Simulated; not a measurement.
# SnO2 (P4_2/mnm): H_i (bond centre, by O), q = −1, part 2 of 2

Aim: the structure, spin and electronic states of H_i (bond centre, by O) in SnO2 (P4_2/mnm) with charge −1. The model is a cell of 72 host atoms with 1 H put in.

Plane-wave PAW DFT, r2SCAN; relaxation and single points of a defect supercell at fixed charge in a uniform background.

So far: Starting point; Relaxation, r2SCAN.

## (3) Single point

Level of this step: plane-wave PAW DFT, r2SCAN; single point of a charged defect supercell on the structure relaxed with r2SCAN; PAW set soft_1.

The relaxed structure is kept and the sampling changed to a 2×2×2 shifted mesh. This run also reports how far each state near the gap is spread.

The sampling is now a 2×2×2 shifted mesh.

qm1.point/input.yaml

```yaml
crystal:
  checkpoint: "../qm1.relax.run"
  host: checkpoint
total_charge: -1
basis:
  ecutwfc: 500
  xc_grid: 2
hamiltonian:
  xc: r2scan
  pseudopotentials: { kind: paw, paw: { folder: soft_1 } }
kpoints:
  mp_grid: { grid: [2, 2, 2], shift: [0.5, 0.5, 0.5] }
scf:
  occupations: { method: fermi_dirac, width: 0.01 }
  max_iter: 60
output:
  forces: true
  eigenvalues: true
  charged_corrections:
    epsilon: [4.6, 4.6, 4.91]
    static_epsilon: [13.48, 13.48, 10.42]
    defect_position: [0.326493, 0.673507, 0.5]
  eigenstates: { localisation: true }
  populations: true
  band_densities: [{ bands: [v1, v1] }, { bands: [c1, c1] }]
  write_density: true
  write_potential: true
  volumetric_format: npy
  elf: true
checkpoint:
  read: "../qm1.relax.run"
  write: "../qm1.point.run"
  compress: false
  write_wavefunctions: false
  write_every: 100000
```

Started as:

```sh
$ dft run input.yaml --threads 8 --pin off --max-ram 15073MiB --backend cpu --events-out ev --progress --plain --runs-dir out
```

Numbers of over 12 decimals in the logs are rounded to 6 here.

The log of the run:

```text
[...]
crystal.checkpoint: the structure is that of <dir>, a `relax` run, at its step 14: its result, under r2scan at a charge of -1 e; 73 atoms read, 0 with a starting moment; crystal.structure_sha256 for this input is
[...]
Crystal: 73 atoms, lattice volume = 869.415 Å³
Basis set: ecut = 500 eV, 22119 PW (Γ), exchange–correlation on 144×144×144 points (8 copies of the dense FFT grid, shifted against one another)
Bands: 386, of which v1, the nominal top of the filled ones, is band 313 counted from 1 (312 counted from 0)
Symmetry: 1 space group operations
[...]
k-points: 4 of 8 (time reversal used)
[...]
Stability of the state it starts from, as read at its close in the unpolarized treatment: not read negative (Ritz values of 1 − χ₀K, real part plus size of imaginary part, from 0.97 to 1.3, by its mixing steps under no symmetry)
[...]
SCF iter   7: F=-172234.063661 eV  HF=-172234.063661 eV  |F-HF|=1.46e-9  |Δ(HF+E_count)|=   2.12e-8  Δρ=8.80e-7  dr2=5.68e-9  dr2_τ=5.56e-10  ethr=1.60e-11  ⟨swp⟩=10.0  Hψ=9334  notcnv=0
SCF 1 converged in 7 iterations: F = -172234.063661 eV  dr2 = 5.68e-9
[...]
SCF converged after 7 iterations
Free energy (F): -172234.063661 eV
[...]
Internal energy: -172234.063661 eV  (E = F + TS)
E sigma→0 (E₀):  -172234.063661 eV
Fermi energy:    12.541573 eV
[...]
--- Forces (eV/Å), atoms counted from 1 ---
  atom   1  Sn    -0.00049735     0.00170345     0.00308759
  atom   2  Sn    -0.00181591     0.00175699     0.00038111
  [... 22 atoms left out ...]
  atom  25  Sn    -0.00337777     0.00349438    -0.00084294
  [... 1 atom left out ...]
  atom  27  O      0.00674361    -0.01259005    -0.00221249
  atom  28  O      0.00102027     0.01856287     0.00919389
  atom  29  O      0.00357915     0.01123437     0.02766618
  atom  30  O     -0.00520103    -0.00704343    -0.03475962
  [... 4 atoms left out ...]
  atom  35  O      0.00771009     0.00977124     0.03701213
  atom  36  O     -0.00968299    -0.00904675    -0.03279706
  [... 25 atoms left out ...]
  atom  62  Sn    -0.00761258    -0.00682728    -0.00736836
  [... 5 atoms left out ...]
  atom  68  Sn     0.00253946     0.00283403     0.00053530
  [... 4 atoms left out ...]
  atom  73  H      0.00188193     0.00313345    -0.00376728
  max |Σ_I F_I| component: 1.31e-3 eV/Å
[...]
F Makov-Payne    = n/a  (the rows are of the electrons' constant alone; dft place-levels tells what screens the charge)
[...]
--- Band table (eV) ---
[...]
[... further k-points left out ...]
--- Löwdin populations: 73 sites ---
  site symbol       q [e]
     0     Sn     12.1920
     1     Sn     12.1833
  [... 22 atoms left out ...]
    24     Sn     12.1956
  [... 1 atom left out ...]
    26      O      6.8743
    27      O      6.7187
    28      O      6.8678
    29      O      6.8753
  [... 4 atoms left out ...]
    34      O      6.8678
    35      O      6.8753
  [... 25 atoms left out ...]
    61     Sn     12.2011
  [... 5 atoms left out ...]
    67     Sn     12.2015
  [... 4 atoms left out ...]
    72      H      0.6188
  spilling = 0.005047 (of n_electrons = 626.000000)
--- Band densities, each state counted as filled ---
  window                                       electrons  max residual (eV)  cut levels
  bands: [v1, v1]                               2.000000             1.5e-9           0
  bands: [c1, c1]                               2.000000             1.6e-4           0
```

Run time: 3.1 min. Hardware: 8 threads of Arm Neoverse N1, shared host; peak memory 7.4 GiB.

Under r2SCAN at a 2×2×2 shifted mesh the largest force component on this structure is 0.04 eV/Å.

From eigenstates.tsv, first k-point; energies on the run's zero. The participation number counts the atoms that a state is spread over, of 73; bands count from 0.

```csv
spin,band,energy (eV),occupation,participation,largest share on,share
both,307,8.377,2.00,31.9,O72,0.07
both,308,8.455,2.00,33.7,O5,0.06
both,309,8.474,2.00,35.7,O16,0.05
both,310,8.498,2.00,36.4,O23,0.06
both,311,8.793,2.00,44.3,O5,0.03
both,312,11.791,2.00,69.9,Sn68,0.02
both,313,13.289,0.00,50.9,Sn62,0.05
both,314,13.353,0.00,52.5,Sn25,0.03
both,315,13.541,0.00,68.7,Sn68,0.02
both,316,14.095,0.00,61.6,Sn61,0.03
both,317,14.347,0.00,39.3,Sn68,0.07
```

Under r2SCAN at the first k-point of a 2×2×2 shifted mesh, the highest filled state is spread over 70 of 73 atoms, and the lowest empty one, 1.50 eV above it, is spread over 51 of 73 atoms.

Valence electrons by atom (Löwdin), nearest atoms first, with the excess over far atoms of the same element, which can also hold differences between inequivalent host sites (the log counts sites from 0):

```csv
atom,distance from the centre (Å),electrons,excess
O28,0.99,6.719,-0.151
Sn25,1.19,12.196,0.007
H73,1.49,0.619,-
O30,2.29,6.875,0.005
O36,2.30,6.875,0.005
O29,2.30,6.868,-0.002
O35,2.30,6.868,-0.002
Sn62,2.93,12.201,0.013
```

Smooth density of the highest filled band in the ab plane at fractional z = 0.500, through the centre, with atoms of Sn and O and H within 0.45 Å of it.

Values in units of 1e-2 Å⁻³, 13 rows by 16 columns, each cell a mean:
```
 0.3  1.5  0.4  0.0  0.1  0.1  0.1  0.1  0.2  1.2  0.3  0.0  0.1  0.1  0.1  0.1
 0.3  1.6  0.4  0.3  0.4  0.3  0.1  0.1  0.4  2.3  0.6  0.3  0.4  0.3  0.1  0.0
 0.0  0.1  0.3  0.1  0.3  0.6  0.2  0.1  0.1  0.2  0.4  0.4  0.2  0.6  0.2  0.1
 0.0  0.2  0.6  0.2  0.4  0.6  0.2  0.1  0.1  0.2  0.6  0.4  0.0  0.5  0.2  0.0
 0.0  0.1  0.3  0.5  0.5  0.2  1.5  0.9  0.1  0.1  0.3  0.5  0.4  0.3  1.1  0.4
 0.1  0.1  0.1  0.1  0.1  0.1  1.4  0.8  0.1  0.1  0.1  0.1  0.1  0.3  1.9  0.8
 0.1  0.2  0.1  0.0  0.1  0.1  0.1  0.1  0.1  0.3  0.1  0.0  0.0  0.0  0.1  0.1
 0.4  2.5  0.8  0.1  0.2  0.2  0.1  0.1  0.6  3.3  0.7  0.1  0.2  0.1  0.1  0.1
 0.1  0.5  0.3  0.4  0.5  0.4  0.2  0.0  0.1  0.5  0.3  0.5  0.5  0.4  0.2  0.0
 0.0  0.1  0.5  0.1 -0.1  0.6  0.2  0.0  0.0  0.1  0.6  0.1 -0.1  0.5  0.2  0.0
 0.0  0.1  0.4  0.5  0.4  0.4  0.2  0.1  0.0  0.1  0.4  0.5  0.4  0.3  0.2  0.1
 0.0  0.1  0.2  0.3  0.2  0.3  2.4  0.9  0.0  0.1  0.2  0.2  0.2  0.3  2.3  0.8
 0.1  0.1  0.0  0.0  0.0  0.1  0.7  0.3  0.1  0.1  0.0  0.0  0.0  0.1  0.6  0.2
```
Columns run along a (9.5 Å), rows up along b (9.5 Å). Atoms in or near the plane, at fractional coordinates: Sn at (0.25, 0.25), O at (0.09, 0.40), O at (0.40, 0.10), Sn at (0.23, 0.76), O at (0.09, 0.91), O at (0.42, 0.62), Sn at (0.75, 0.25), O at (0.59, 0.40), O at (0.90, 0.10), Sn at (0.76, 0.75), O at (0.59, 0.89), O at (0.90, 0.60), H at (0.48, 0.70).

Smooth density of the lowest empty band in the ab plane at fractional z = 0.500, through the centre, with atoms of Sn and O and H within 0.45 Å of it.

Ten even steps from '0' (-0.004 Å⁻³) to '9' (0.074 Å⁻³), each cell a mean:
```
011100000000000100000000000
035200000000001320000000000
024300110000001342000000000
001101111100000231001110000
000010001100000000010011000
000110001110000000100011000
000110011100000001100010000
000111111011000000111100000
000011110024310000011002310
000000000039710000000002310
000000000012100000000001110
000000000000000000000000000
001000000000000121000000000
023100000000002882000000000
013410000000001541001100000
002200111000000110111110000
000000001100000001110111000
000000000100000001100011000
000010001000000001100010000
000011110000000001111100000
000001100133100000011001320
000000000132100000000001551
000000000012100000000001331
000000000000000000000000000
```
Columns run along a (9.5 Å), rows up along b (9.5 Å). Atoms in or near the plane, at fractional coordinates: Sn at (0.25, 0.25), O at (0.09, 0.40), O at (0.40, 0.10), Sn at (0.23, 0.76), O at (0.09, 0.91), O at (0.42, 0.62), Sn at (0.75, 0.25), O at (0.59, 0.40), O at (0.90, 0.10), Sn at (0.76, 0.75), O at (0.59, 0.89), O at (0.90, 0.60), H at (0.48, 0.70).

Valence density in the ab plane at fractional z = 0.500, through the centre, with atoms of Sn and O and H within 0.45 Å of it. It is the smooth field of the valence electrons, not physical close to the nuclei.

Ten even steps from '_' (0 e/Å³) to '@' (11 e/Å³), each cell a mean:
```
__......______________________________________________
__--++==..__________________..----..__________________
__--++==..__________________..++**::__________________
__......______________________::::..__________________
__________--++==..____________________::==--..________
________..**@@##::__________________..++@@##::________
________..==**==..__________________..==##++..________
____________..______..::::..__________......__________
__________________..--++--..__________________::----..
____________________--++--____________________--**==..
______________________..______________________..--::__
______________________________________________________
____....______________________....____________________
__::====..__________________..--++::__________________
__::++==..__________________..==++--__________________
__..::..______________________..::..__________________
__________..====..____________________--==::__________
__________==%%%%==__________________::**@@**..________
__________--####--__________________..++##++..________
____________....______________________..::..__________
__________________..----..____________________::==--__
__________________..++**::____________________--**==..
____________________::::..____________________..::::__
______________________________________________________
```
Columns run along a (9.5 Å), rows up along b (9.5 Å). Atoms in or near the plane, at fractional coordinates: Sn at (0.25, 0.25), O at (0.09, 0.40), O at (0.40, 0.10), Sn at (0.23, 0.76), O at (0.09, 0.91), O at (0.42, 0.62), Sn at (0.75, 0.25), O at (0.59, 0.40), O at (0.90, 0.10), Sn at (0.76, 0.75), O at (0.59, 0.89), O at (0.90, 0.60), H at (0.48, 0.70).

From the caveats of place-levels on the r2SCAN run of this state at a 2×2×2 shifted mesh, each cut to its opening words:

- charge −1: it parts from the run at its places by a charge that spreads by about 4.1 Å along one vector (1.7 Å or more is wide), by its potential at epsilon [4.6, 4.6, [...]
- charge −1: a band-filling correction moves a carrier to the host's band edge, which changes its energy by -1.911 eV
- charge −1: its alignment with the host at atomic sites is doubtful: the mean over the far sites moves by -0.0502 eV from their farther parts to their nearer, more than [...]
- charge −1: its displacements don't fall off away from the defect: farther atoms stand 0.023 Å off the host's places

## (4) Results

| Quantity | Value |
| --- | --- |
| charge | −1 |
| total moment | none, the run has no spin polarisation |
| energy gained in the first finished relaxation of this state as set up | 16.28 eV, from the start as set up |
| largest displacement from the places given at the start | 1.49 Å |
| neighbours of H73 | O 0.99, O 2.07, O 2.32, O 2.33, Sn 2.42, O 2.50, O 2.50 Å |
| highest filled state at the first k-point | spread over 70 of 73 atoms |
| lowest empty state at the first k-point | 1.50 eV above it, spread over 51 of 73 atoms |

**Reading.** At charge −1 the cell relaxes by 16.28 eV from its start (a figure that depends in part on that start) in its first finished relaxation; after the last one (r2SCAN) atoms stand up to 1.49 Å from the places given at the start; at the first k-point the highest filled state is spread over 70 of 73 atoms and the lowest empty one lies 1.50 eV above it. place-levels (r2SCAN) holds charge −1 at 0 μB, and puts (0/−1) at 1.80 eV (with band filling) (no change of the lowest state) above the valence top, with a gap of 1.80 eV. The energy fell by 16.281 eV from the randomly displaced start; against the sites as typed, H73 ends farthest off, by 1.49 Å, once the mean shift is taken out. H73 ends 1.49 Å from where it was put, so the defect's name tells the start alone. Against a neutral run at the same places, place-levels reads the difference in charge as wide (4.13 Å where it is widest against the cell, wide from 1.66 Å); the carrier so read can be that of either run. Under r2SCAN at a 2×2×2 shifted mesh, the place-levels run that reads this state adds a band-filling term of -1.91 eV, which it does where it finds carriers beyond a band edge of the host. Keep in mind: r2SCAN makes the gap too small and tends to spread out bound carriers; spin–orbit coupling, which can matter with heavy atoms, is left out.

[Logs are printed without paths, hosts, clocks, repeated set-up lines and the standing remarks that a program may print on its own settings, such as how far it seeks lower states.]

[Hosts, paths, dates, database ids (printed as entryN), source tags and the programs' standing remarks are cut or masked in the printed files.]

[A defect's name tells the site on which it was built; relaxed atoms can leave that site.]

[For some hosts the program warned that the k-mesh of the response run may be too coarse for force constants and the static dielectric constant; such warnings are not shown here.]
